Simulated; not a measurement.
**The antisite Si_Ga in LiGaSi2O6 (C2/c) at charge 0**

Wanted: the geometry of Si_Ga at charge 0 in LiGaSi2O6 (C2/c), and the states that it brings. We take a cell of 80 host atoms with 1 Ga taken out and 1 Si put in.

Program: an electronic-structure code. Level of theory: plane-wave PAW DFT, PBEsol; relaxation and single points of a defect supercell. Results are calculated unless marked as measured.

## Step 1: Starting point

The cell holds 80 atoms: 8 Li, 7 Ga, 17 Si and 48 O. Its edges and angles: a = 10.100 Å, b = 9.196 Å, c = 12.877 Å, α = 51.2°, β = 64.3°, γ = 83.6°. It derives from LiGaSi2O6 (space group C2/c). Nearest the centre at fractional (0.667, 0.568, 0.433): Si15 at 0.00 Å, O63 at 1.90 Å, O60 at 1.91 Å, O40 at 1.99 Å, O35 at 2.00 Å, O43 at 2.10 Å, O45 at 2.11 Å, Li4 at 2.96 Å.

Known beforehand: the electronic dielectric constant, (3.13, 3.12, 3.16), and the static one, principal values (7.80, 10.32, 10.46), computed on the host (DFPT, PBEsol).

The cell's shortest repeat is 9.2 Å. The defect is built on the structure that the defect-free cell relaxes to from random displacements, which lies below the symmetric one at these k-points.

Spin is on, and the cell's moment is fixed at 1 μB.

## Step 2: Geometry, PBEsol

Each atom starts 0.05 Å or so off its site in a random direction. Forces are taken at one point at (¼, ¼, ¼). The electron count is odd, so at least one spin is unpaired; this run locks the moment at 1 μB.

q0_M1.relax/input.yaml reads:

```yaml
crystal:
  lattice:
    - [-1.81695052, 8.60503561, 4.96531023]
    - [7.76223979, 0.0, 4.93058362]
    - [9.57919031, 8.60503561, -0.03472661]
  atoms:
    - { symbol: Li, position: [-0.00330459, 0.73776213, 0.25988092] }
    - { symbol: Li, position: [0.01004407, 0.75535164, 0.74652296] }
    - { symbol: Li, position: [0.51004071, 0.25534966, 0.24651899] }
    - { symbol: Li, position: [0.49670719, 0.23774875, 0.75987299] }
    - { symbol: Li, position: [0.0033613, 0.26223855, 0.24009745] }
    - { symbol: Li, position: [-0.01004897, 0.24463793, 0.75351792] }
    - { symbol: Li, position: [0.48994564, 0.74464302, 0.25351464] }
    - { symbol: Li, position: [0.50332044, 0.76226965, 0.74009407] }
    - { symbol: Ga, position: [0.33277047, 0.43233676, 0.06736075] }
    - { symbol: Ga, position: [0.31728274, 0.41749391, 0.58284551] }
    - { symbol: Ga, position: [0.81728994, 0.91749613, 0.08283863] }
    - { symbol: Ga, position: [0.83276616, 0.93233088, 0.56737523] }
    - { symbol: Ga, position: [0.18269533, 0.08250608, 0.41718427] }
    - { symbol: Ga, position: [0.16724153, 0.06765154, 0.93262066] }
    - { symbol: Si, position: [0.66724775, 0.56765978, 0.43261443] }
    - { symbol: Ga, position: [0.68269402, 0.58251268, 0.91716425] }
    - { symbol: Si, position: [0.28220312, 0.48964965, 0.30826085] }
    - { symbol: Si, position: [0.26976257, 0.47871524, 0.82012307] }
    - { symbol: Si, position: [0.7697661, -0.02127764, 0.32012298] }
    - { symbol: Si, position: [0.78220404, -0.01035724, 0.80826632] }
    - { symbol: Si, position: [0.05826579, 0.66987767, 0.03215474] }
    - { symbol: Si, position: [0.07016284, 0.68136432, 0.51975747] }
    - { symbol: Si, position: [0.57015914, 0.18135848, 0.01977041] }
    - { symbol: Si, position: [0.55827832, 0.16989761, 0.53213154] }
    - { symbol: Si, position: [0.2302432, 1.02128426, 0.17985589] }
    - { symbol: Si, position: [0.21780156, 1.0103404, 0.69175871] }
    - { symbol: Si, position: [0.71779277, 0.51035857, 0.19173649] }
    - { symbol: Si, position: [0.73023631, 0.52128001, 0.67986698] }
    - { symbol: Si, position: [0.42982879, 0.81864407, 0.48023544] }
    - { symbol: Si, position: [0.44173642, 0.83011818, 0.9678575] }
    - { symbol: Si, position: [0.94173203, 0.33010257, 0.46786754] }
    - { symbol: Si, position: [0.92982539, 0.31864273, 0.98023454] }
    - { symbol: O, position: [0.31345756, 0.34504909, 0.26901536] }
    - { symbol: O, position: [0.29956785, 0.33019113, 0.78421312] }
    - { symbol: O, position: [0.79956526, 0.83018747, 0.28422226] }
    - { symbol: O, position: [0.81346974, 0.84507112, 0.76898992] }
    - { symbol: O, position: [0.01920692, 0.82261736, 0.06326373] }
    - { symbol: O, position: [0.03439504, 0.83599931, 0.54952623] }
    - { symbol: O, position: [0.53437837, 0.33599241, 0.04953896] }
    - { symbol: O, position: [0.51921597, 0.3226312, 0.56324679] }
    - { symbol: O, position: [0.20045688, 0.16982052, 0.21575012] }
    - { symbol: O, position: [0.18652679, 0.15491773, 0.7310316] }
    - { symbol: O, position: [0.68652277, 0.65491899, 0.23102783] }
    - { symbol: O, position: [0.7004358, 0.66981797, 0.71576247] }
    - { symbol: O, position: [0.46558253, 0.6640035, 0.4504758] }
    - { symbol: O, position: [0.48081309, 0.67738514, 0.93673537] }
    - { symbol: O, position: [0.98081607, 0.17737267, 0.43674711] }
    - { symbol: O, position: [0.96558779, 0.16399616, 0.95047884] }
    - { symbol: O, position: [0.35505525, 0.45692529, 0.40801495] }
    - { symbol: O, position: [0.36914364, 0.48585827, 0.88685985] }
    - { symbol: O, position: [0.86913759, 0.98585441, 0.38687379] }
    - { symbol: O, position: [0.85506871, 0.95691256, 0.90801141] }
    - { symbol: O, position: [0.15770335, 0.52967876, 0.1053093] }
    - { symbol: O, position: [0.13670173, 0.50796723, 0.61929821] }
    - { symbol: O, position: [0.63670901, 0.00795942, 0.11929475] }
    - { symbol: O, position: [0.65770813, 0.02970434, 0.60529747] }
    - { symbol: O, position: [0.13087999, 0.01418036, 0.11308973] }
    - { symbol: O, position: [0.14490052, 0.04303343, 0.59205263] }
    - { symbol: O, position: [0.64490263, 0.54308205, 0.09201281] }
    - { symbol: O, position: [0.63088292, 0.51415408, 0.6131003] }
    - { symbol: O, position: [0.36325954, 0.99202597, 0.38072655] }
    - { symbol: O, position: [0.34232524, 0.97031897, 0.89466604] }
    - { symbol: O, position: [0.84233852, 0.47032415, 0.3946643] }
    - { symbol: O, position: [0.86326039, 0.49202397, 0.88072051] }
    - { symbol: O, position: [0.10049071, 0.47578996, 0.38390237] }
    - { symbol: O, position: [0.09020515, 0.41704871, 0.93829206] }
    - { symbol: O, position: [0.59020637, 0.91705636, 0.43829086] }
    - { symbol: O, position: [0.60049402, 0.97579332, 0.883905] }
    - { symbol: O, position: [0.18833686, 0.80443641, 0.34020774] }
    - { symbol: O, position: [0.13399714, 0.78982663, 0.8504573] }
    - { symbol: O, position: [0.63397532, 0.28984183, 0.3504378] }
    - { symbol: O, position: [0.68833991, 0.30444735, 0.84021992] }
    - { symbol: O, position: [0.40979696, 0.08293885, 0.06169646] }
    - { symbol: O, position: [0.39951378, 0.02421787, 0.61609364] }
    - { symbol: O, position: [0.89950379, 0.52422559, 0.11608218] }
    - { symbol: O, position: [0.9097907, 0.58295897, 0.56168808] }
    - { symbol: O, position: [0.36600827, 0.71016688, 0.14955866] }
    - { symbol: O, position: [0.3116484, 0.69556297, 0.6597812] }
    - { symbol: O, position: [0.81165082, 0.19555908, 0.159781] }
    - { symbol: O, position: [0.86601406, 0.21016621, 0.64956351] }
  host:
    repeats: [1, 1, 1]
    atoms:
      - { symbol: Li, position: [-0.00330459, 0.73776213, 0.25988092] }
      - { symbol: Li, position: [0.01004407, 0.75535164, 0.74652296] }
      # ... 78 more atoms of the perfect host
basis:
  ecutwfc: 420
  xc_grid: 2
hamiltonian:
  xc: pbesol
  pseudopotentials: { kind: paw, paw: { folder: soft_1 }, xc_functional: pbe }
kpoints:
  mp_grid: { grid: [1, 1, 1], shift: [0.25, 0.25, 0.25] }
magnetization:
  spin_polarized: true
  initial_magnetization: 1
  spin_locking: { lock_magnetization: hard }
scf:
  occupations: { method: fixed }
  max_iter: 60
output:
  forces: true
  charged_corrections:
    epsilon: [3.13, 3.12, 3.16]
    static_epsilon: [[8.12, 0.0, 0.84], [0.0, 10.46, 0.0], [0.84, 0.0, 10.0]]
    defect_position: [0.667248, 0.56766, 0.432614]
relax:
  f_tol: 0.02
  max_steps: 80
  random_displacement: { amplitude: 0.05, seed: 9360 }
checkpoint:
  write: "../q0_M1.relax.run"
  compress: false
  write_wavefunctions: true
  write_every: 100000
```

On the command line:

```console
dft run input.yaml --threads 4 --pin off --max-ram 7536MiB --backend cpu --events-out ev --progress --plain --runs-dir out
```

Numbers of over 12 decimals in the logs are rounded to 6 here.

Output:

```text
[... repeated set-up lines and file paths are left out, and long positions are rounded to six places ...]
Engine: dft, aarch64-unknown-linux-gnu
Pseudopotentials: kind: paw
Pseudopotential: Li, paw, valence charge 3, recommended cutoff 420 eV (normal), soft_1/Li.paw
Pseudopotential: Ga, paw, valence charge 13, recommended cutoff 420 eV (normal), soft_1/Ga.paw
Pseudopotential: Si, paw, valence charge 4, recommended cutoff 420 eV (normal), soft_1/Si.paw
Pseudopotential: O, paw, valence charge 6, recommended cutoff 420 eV (normal), soft_1/O.paw
Functional definition: PBEsol
  exchange = pbesol_x
  correlation = pbesol_c
Crystal: 80 atoms, lattice volume = 817.488 Å³
Basis set: ecut = 420 eV, 15987 PW (Γ), exchange–correlation on 144×128×180 points (8 copies of the dense FFT grid, shifted against one another)
Bands: 316, of which v1, the nominal top of the filled ones, is band 236 counted from 1 (235 counted from 0)
Symmetry: 1 space group operations
k-points: 1
Non-local potential: Li, projectors of the file, l = 0: 3, l = 1: 2, l = 2: 1
Non-local potential: Ga, projectors of the file, l = 0: 2, l = 1: 2, l = 2: 3, l = 3: 1
Non-local potential: Si, projectors of the file, l = 0: 2, l = 1: 2, l = 2: 1
Non-local potential: O, projectors of the file, l = 0: 2, l = 1: 2, l = 2: 1
PAW form: soft (Blöchl's): semilocal exchange-correlation on the pseudo side does not see the compensation charge
PAW frozen core: Ga, regenerated for the run's functional, and the local potential with it (the file was generated under x = pbe(κ = 0.804, μ = 0.219515), c = pbe(β = 0.066725))
PAW frozen core: Si, regenerated for the run's functional, and the local potential with it (the file was generated under x = pbe(κ = 0.804, μ = 0.219515), c = pbe(β = 0.066725))
PAW frozen core: O, regenerated for the run's functional, and the local potential with it (the file was generated under x = pbe(κ = 0.804, μ = 0.219515), c = pbe(β = 0.066725))
PAW one-centre angular grid: Li, 110 points (default); XC on 64 Gauss nodes
PAW one-centre angular grid: Ga, 590 points (default); XC on 64 Gauss nodes
PAW one-centre angular grid: Si, 110 points (default); XC on 64 Gauss nodes
PAW one-centre angular grid: O, 110 points (default); XC on 64 Gauss nodes
Initial density: superposition of atomic densities (chi_scale 0.1, normalization cell, long waves kept (reshape's long-wave potential 0.50 eV rms))
Starting moments: Σ|m| = 1 μB on 80 of 80 sites
Initial wavefunctions: pseudopotential atomic-orbital guess
Functional: x = pbesol(κ = 0.804, μ = 0.123457), c = pbesol(β = 0.046)
SCF iter   1: F=—  HF=-65424.369935 eV  |F-HF|=—  |Δ(HF+E_count)|=         —  Δρ=6.20e-2 (↑6.02e-2 ↓6.20e-2)  dr2=1.08e2  dr2_m=2.97e-2  M=1.000 μB ∫|m|=1.077 μB  β_m=0.30  ethr=3.10e-3  ⟨swp⟩=5.0  Hψ=2022  notcnv=0  defer=156
preconditioner: auto → Resta (q_TF=auto, 2.489 Å⁻¹)  ε∞=3.2  [insulator: Δε(μ)=0.797 eV  Ē_g=18.701 eV  n_scr=196 (ndim 8)  ℏωp=27.7 eV  f_vac=0.000  ε∞_Penn≈3.2]
spin=Collinear: Resta preconditioning applied to the charge; magnetization (m = ρ↑ − ρ↓) channel mixes plain (no charge-response kernel on spin).
SCF iter   2: F=—  HF=-65401.223042 eV  |F-HF|=—  |Δ(HF+E_count)|=    2.31e1  Δρ=3.59e-2 (↑3.44e-2 ↓3.59e-2)  dr2=3.60e1  dr2_m=1.07e-2  M=1.000 μB ∫|m|=1.067 μB  β_m=0.48  ethr=3.10e-3  ⟨swp⟩=3.0  Hψ=1104  notcnv=0  defer=155
SCF iter   3: F=—  HF=-65390.573736 eV  |F-HF|=—  |Δ(HF+E_count)|=    1.06e1  Δρ=1.18e-2 (↑1.18e-2 ↓1.10e-2)  dr2=3.18e0  dr2_m=5.33e-2  M=1.000 μB ∫|m|=1.051 μB  β_m=0.61  ethr=3.10e-3  ⟨swp⟩=3.0  Hψ=971  notcnv=0  defer=149
SCF iter   4: F=—  HF=-65389.832011 eV  |F-HF|=—  |Δ(HF+E_count)|=   7.42e-1  Δρ=3.75e-3 (↑3.75e-3 ↓2.94e-3)  dr2=4.01e-1  dr2_m=5.23e-3  M=1.000 μB ∫|m|=1.070 μB  β_m=0.59  ethr=6.74e-4  ⟨swp⟩=3.0  Hψ=1027  notcnv=0  defer=152
SCF iter   5: F=—  HF=-65389.822401 eV  |F-HF|=—  |Δ(HF+E_count)|=   9.61e-3  Δρ=1.50e-3 (↑1.46e-3 ↓1.50e-3)  dr2=5.95e-2  dr2_m=2.24e-4  M=1.000 μB ∫|m|=1.061 μB  β_m=0.74  ethr=8.51e-5  ⟨swp⟩=3.0  Hψ=896  notcnv=0  defer=157
SCF iter   6: F=—  HF=-65389.845811 eV  |F-HF|=—  |Δ(HF+E_count)|=   2.34e-2  Δρ=8.62e-4 (↑8.42e-4 ↓8.62e-4)  dr2=1.84e-2  dr2_m=2.35e-5  M=1.000 μB ∫|m|=1.066 μB  β_m=0.69  ethr=1.26e-5  ⟨swp⟩=3.0  Hψ=920  notcnv=0  defer=157
SCF iter   7: F=—  HF=-65389.844751 eV  |F-HF|=—  |Δ(HF+E_count)|=   1.06e-3  Δρ=1.75e-4 (↑1.75e-4 ↓1.23e-4)  dr2=9.55e-4  dr2_m=2.26e-5  M=1.000 μB ∫|m|=1.066 μB  β_m=0.77  ethr=3.91e-6  ⟨swp⟩=2.0  Hψ=923  notcnv=0  defer=157
SCF iter   8: F=—  HF=-65389.845183 eV  |F-HF|=—  |Δ(HF+E_count)|=   4.32e-4  Δρ=9.17e-5 (↑9.17e-5 ↓9.04e-5)  dr2=2.13e-4  dr2_m=2.56e-7  M=1.000 μB ∫|m|=1.067 μB  β_m=0.70  ethr=2.03e-7  ⟨swp⟩=2.0  Hψ=987  notcnv=0  defer=153
SCF iter   9: F=—  HF=-65389.845196 eV  |F-HF|=—  |Δ(HF+E_count)|=   1.23e-5  Δρ=3.00e-5 (↑3.00e-5 ↓2.87e-5)  dr2=2.41e-5  dr2_m=2.35e-7  M=1.000 μB ∫|m|=1.067 μB  β_m=0.85  ethr=4.52e-8  ⟨swp⟩=2.0  Hψ=912  notcnv=0  defer=154
SCF iter  10: F=-65389.845211 eV  HF=-65389.845212 eV  |F-HF|=1.02e-6  |Δ(HF+E_count)|=   1.62e-5  Δρ=1.12e-5 (↑1.12e-5 ↓9.95e-6)  dr2=3.13e-6  dr2_m=4.22e-8  M=1.000 μB ∫|m|=1.067 μB  ethr=2.12e-9  ⟨swp⟩=4.0  Hψ=1612  notcnv=0
SCF 1 converged in 10 iterations: F = -65389.845211 eV  dr2 = 3.13e-6
  greatest PAW one-centre occupation: 1.000 electrons in one spin orbital (limit 2), on the Li atom at site 2 (counted from 0), in its partial waves of l = 0
relax step   1: F+E_penalty+E_count = -65389.84521074 eV  Δ(F+E_penalty+E_count) = +0.000e0 eV  max|allowed force component| = 3.865e0 eV/Å  Δτ_max = 0.0000 Å  (10 SCF iters, dr2 threshold 1.00e-5 eV, accepted)
[... the SCF cycles and remarks between the steps are left out from here to the last step ...]
relax step   2: F+E_penalty+E_count = -65391.32842726 eV  Δ(F+E_penalty+E_count) = -1.483e0 eV  max|allowed force component| = 2.326e0 eV/Å  Δτ_max = 0.0469 Å  (6 SCF iters, dr2 threshold 1.00e-4 eV, accepted)
relax step   3: F+E_penalty+E_count = -65392.68096490 eV  Δ(F+E_penalty+E_count) = -1.353e0 eV  max|allowed force component| = 5.468e-1 eV/Å  Δτ_max = 0.2000 Å  (7 SCF iters, dr2 threshold 1.00e-4 eV, accepted)
relax step   4: F+E_penalty+E_count = -65392.34752982 eV  Δ(F+E_penalty+E_count) = +3.334e-1 eV  max|allowed force component| = 1.046e0 eV/Å  Δτ_max = 0.2000 Å  (7 SCF iters, dr2 threshold 1.87e-5 eV, rejected (line search))
relax step   5: F+E_penalty+E_count = -65392.83974547 eV  Δ(F+E_penalty+E_count) = -1.588e-1 eV  max|allowed force component| = 1.503e-1 eV/Å  Δτ_max = 0.0976 Å  (10 SCF iters, accepted)
relax step   6: F+E_penalty+E_count = -65392.85616011 eV  Δ(F+E_penalty+E_count) = -1.641e-2 eV  max|allowed force component| = 8.770e-2 eV/Å  Δτ_max = 0.0418 Å  (7 SCF iters, dr2 threshold 1.41e-6 eV, accepted)
relax step   7: F+E_penalty+E_count = -65392.86102894 eV  Δ(F+E_penalty+E_count) = -4.869e-3 eV  max|allowed force component| = 6.708e-2 eV/Å  Δτ_max = 0.0502 Å  (7 SCF iters, dr2 threshold 5.81e-7 eV, accepted)
relax step   8: F+E_penalty+E_count = -65392.85899966 eV  Δ(F+E_penalty+E_count) = +2.029e-3 eV  max|allowed force component| = 8.233e-2 eV/Å  Δτ_max = 0.0562 Å  (7 SCF iters, dr2 threshold 1.53e-6 eV, rejected (line search))
relax step   9: F+E_penalty+E_count = -65392.86400562 eV  Δ(F+E_penalty+E_count) = -2.977e-3 eV  max|allowed force component| = 3.367e-2 eV/Å  Δτ_max = 0.0250 Å  (8 SCF iters, accepted)
SCF iter   1: F=—  HF=-65392.864403 eV  |F-HF|=—  |Δ(HF+E_count)|=         —  Δρ=2.23e-4 (↑2.11e-4 ↓2.23e-4)  dr2=7.38e-4  dr2_m=6.94e-7  M=1.000 μB ∫|m|=1.108 μB  β_m=0.30  ethr=1.22e-6  ⟨swp⟩=4.0  Hψ=1237  notcnv=0  defer=157
SCF iter   2: F=—  HF=-65392.864284 eV  |F-HF|=—  |Δ(HF+E_count)|=   1.20e-4  Δρ=1.55e-4 (↑1.47e-4 ↓1.55e-4)  dr2=3.65e-4  dr2_m=3.74e-7  M=1.000 μB ∫|m|=1.108 μB  β_m=0.64  ethr=1.57e-7  ⟨swp⟩=1.0  Hψ=648  notcnv=0  defer=150
SCF iter   3: F=—  HF=-65392.864200 eV  |F-HF|=—  |Δ(HF+E_count)|=   8.38e-5  Δρ=2.76e-5 (↑2.76e-5 ↓2.75e-5)  dr2=1.86e-5  dr2_m=8.08e-9  M=1.000 μB ∫|m|=1.109 μB  β_m=0.60  ethr=7.74e-8  ⟨swp⟩=2.0  Hψ=842  notcnv=0  defer=149
SCF iter   4: F=—  HF=-65392.864280 eV  |F-HF|=—  |Δ(HF+E_count)|=   7.96e-5  Δρ=1.01e-5 (↑1.01e-5 ↓1.01e-5)  dr2=2.33e-6  dr2_m=2.61e-9  M=1.000 μB ∫|m|=1.109 μB  β_m=0.77  ethr=3.95e-9  ⟨swp⟩=2.0  Hψ=934  notcnv=0  defer=149
SCF iter   5: F=—  HF=-65392.864280 eV  |F-HF|=—  |Δ(HF+E_count)|=   3.31e-7  Δρ=3.49e-6 (↑3.49e-6 ↓3.48e-6)  dr2=3.31e-7  dr2_m=1.47e-10  M=1.000 μB ∫|m|=1.109 μB  β_m=0.75  ethr=4.95e-10  ⟨swp⟩=2.0  Hψ=753  notcnv=0  defer=149
SCF iter   6: F=-65392.864280 eV  HF=-65392.864280 eV  |F-HF|=3.64e-8  |Δ(HF+E_count)|=   2.59e-8  Δρ=1.70e-6 (↑1.70e-6 ↓1.68e-6)  dr2=7.03e-8  dr2_m=3.40e-11  M=1.000 μB ∫|m|=1.109 μB  ethr=2.12e-11  ⟨swp⟩=4.0  Hψ=1856  notcnv=0
SCF 10 converged in 6 iterations: F = -65392.864280 eV  dr2 = 7.03e-8
relax step  10: F+E_penalty+E_count = -65392.86427980 eV  Δ(F+E_penalty+E_count) = -2.742e-4 eV  max|allowed force component| = 4.474e-3 eV/Å  Δτ_max = 0.0049 Å  (6 SCF iters, accepted)
NSCF: frozen V_eff on 1 k-points
the band table was solved once a step of the walk had ended and its energy, with any forces and stress, was formed, with the checks that follow a solve (3023 applications of the Hamiltonian). They found nothing against the state; [...]
SCF converged after 6 iterations
Stability checked in part: among states of this total moment the steps that led to this state did not find it unstable. No probe was made; neither looks for a lower state of another moment (fixed_total_moment; see scf.lower_state_search)
Magnetization: 1.0000 μB (236.0000 up, 235.0000 down)
Absolute magnetization: 1.0385 μB (∫|ρ↑−ρ↓|, with the PAW one-centre terms)
Spin contamination: 0.0002 ħ² per cell (⟨S²⟩ above its minimum at these occupations)
Per-site moments (μB) at R_I (Å): [(0.000939368, 0.836629), (0.000881082, 0.835160), (0.000863389, 0.836351), [... 77 left out ...]
Free energy (F): -65392.864280 eV
Harris-Foulkes:  -65392.864280 eV  (|F-HF|=3.64e-8)
Internal energy: -65392.864280 eV  (E = F + TS)
E sigma→0 (E₀):  -65392.864280 eV
Fermi energy:    9.895112 (↑ 9.895112, ↓ 5.138524) eV
--- Per-component energies (eV) ---
  E_band       = -1619.293513
  E_kinetic    = 9868.098152
  E_local      = -32311.988069  (includes V_loc(G=0)·N_el)
  E_nonlocal   = 2143.222211
  E_hartree    = 14809.400244
  E_xc         = -4878.437422
  E_vxc        = -5686.748419  (∫ρ·V_xc dr)
  E_paw        = -29944.406861  (= ΣΔE_a)
  E_vpaw       = -5250.715722  (= ΣTr[D̂ρ^β])
  E_aug_tail   = 0.039436  (compensation charges beyond the density's cutoff)
  E_ewald      = -25087.063176
  E_core_change = 8.271206  (= ΣΔE_core)
  E_smearing   = -0.000000  (= −TS)
  E_closure    = 0.000000  (closes the sum)
  Σ components = -65392.864280   (vs F -65392.864280, Δ=0.00e0)
--- Forces (eV/Å), atoms counted from 1 ---
  atom   1  Li    -0.00146502     0.00014045    -0.00156940
  atom   2  Li    -0.00023473     0.00077617     0.00052273
  [... 1 atom left out ...]
  atom   4  Li    -0.00049953     0.00007254     0.00227369
  [... 2 atoms left out ...]
  atom   7  Li    -0.00107103     0.00060839    -0.00099314
  [... 7 atoms left out ...]
  atom  15  Si     0.00147224     0.00291119    -0.00152212
  [... 19 atoms left out ...]
  atom  35  O      0.00031828    -0.00199159     0.00017383
  [... 4 atoms left out ...]
  atom  40  O      0.00121318    -0.00205649    -0.00128259
  [... 2 atoms left out ...]
  atom  43  O     -0.00160922    -0.00047642     0.00023491
  [... 1 atom left out ...]
  atom  45  O      0.00073650    -0.00188287    -0.00088503
  [... 14 atoms left out ...]
  atom  60  O      0.00167378     0.00250958     0.00071255
  [... 2 atoms left out ...]
  atom  63  O     -0.00047351     0.00182530     0.00088868
  [... 17 atoms left out ...]
  max |Σ_I F_I| component: 1.08e-4 eV/Å
--- Band table (eV) ---
  k-point 0 ↑: bands = ["-36.9835", "-36.9346", "-36.8827", "-36.7934", [... 308 left out ...] "17.0508", "17.1169", "17.1581", "17.2305"]
  k-point 0 ↓: bands = ["-36.9807", "-36.9316", "-36.8799", "-36.7904", [... 308 left out ...] "17.0862", "17.1532", "17.1934", "17.2647"]
--- Relaxed structure (10 steps of the walk, 8 accepted, 0 SCFs on fresh bases) ---
  F+E_penalty+E_count = -65392.86427980 eV   max|allowed force component| = 4.474e-3 eV/Å
  atoms:
    - { symbol: Li, position: [0.000576, 0.739448, 0.259714] }
    - { symbol: Li, position: [0.008521, 0.754466, 0.746682] }
    [... 1 atom left out ...]
    - { symbol: Li, position: [0.497291, 0.232187, 0.763755] }
    [... 2 atoms left out ...]
    - { symbol: Li, position: [0.488010, 0.744774, 0.253484] }
    [... 7 atoms left out ...]
    - { symbol: Si, position: [0.668297, 0.567129, 0.431742] }
    [... 19 atoms left out ...]
    - { symbol: O, position: [0.785418, 0.808254, 0.302148] }
    [... 4 atoms left out ...]
    - { symbol: O, position: [0.537202, 0.340572, 0.548181] }
    [... 2 atoms left out ...]
    - { symbol: O, position: [0.685096, 0.640577, 0.249303] }
    [... 1 atom left out ...]
    - { symbol: O, position: [0.484809, 0.661460, 0.448939] }
    [... 14 atoms left out ...]
    - { symbol: O, position: [0.641413, 0.519999, 0.594773] }
    [... 2 atoms left out ...]
    - { symbol: O, position: [0.828581, 0.473991, 0.404593] }
    [... 17 atoms left out ...]
```

It took 4.1 min on 4 threads of Arm Neoverse V1, shared host; peak memory 3 GiB.

(Part 1 of 2 ends here.)

[Logs are printed without paths, hosts, clocks, repeated set-up lines and the standing remarks that a program may print on its own settings, such as how far it seeks lower states.]

[Hosts, paths, dates, database ids (printed as entryN), source tags and the programs' standing remarks are cut or masked in the printed files.]

[A defect's name tells the site on which it was built; relaxed atoms can leave that site.]

[For some hosts the program warned that the k-mesh of the response run may be too coarse for force constants and the static dielectric constant; such warnings are not shown here.]
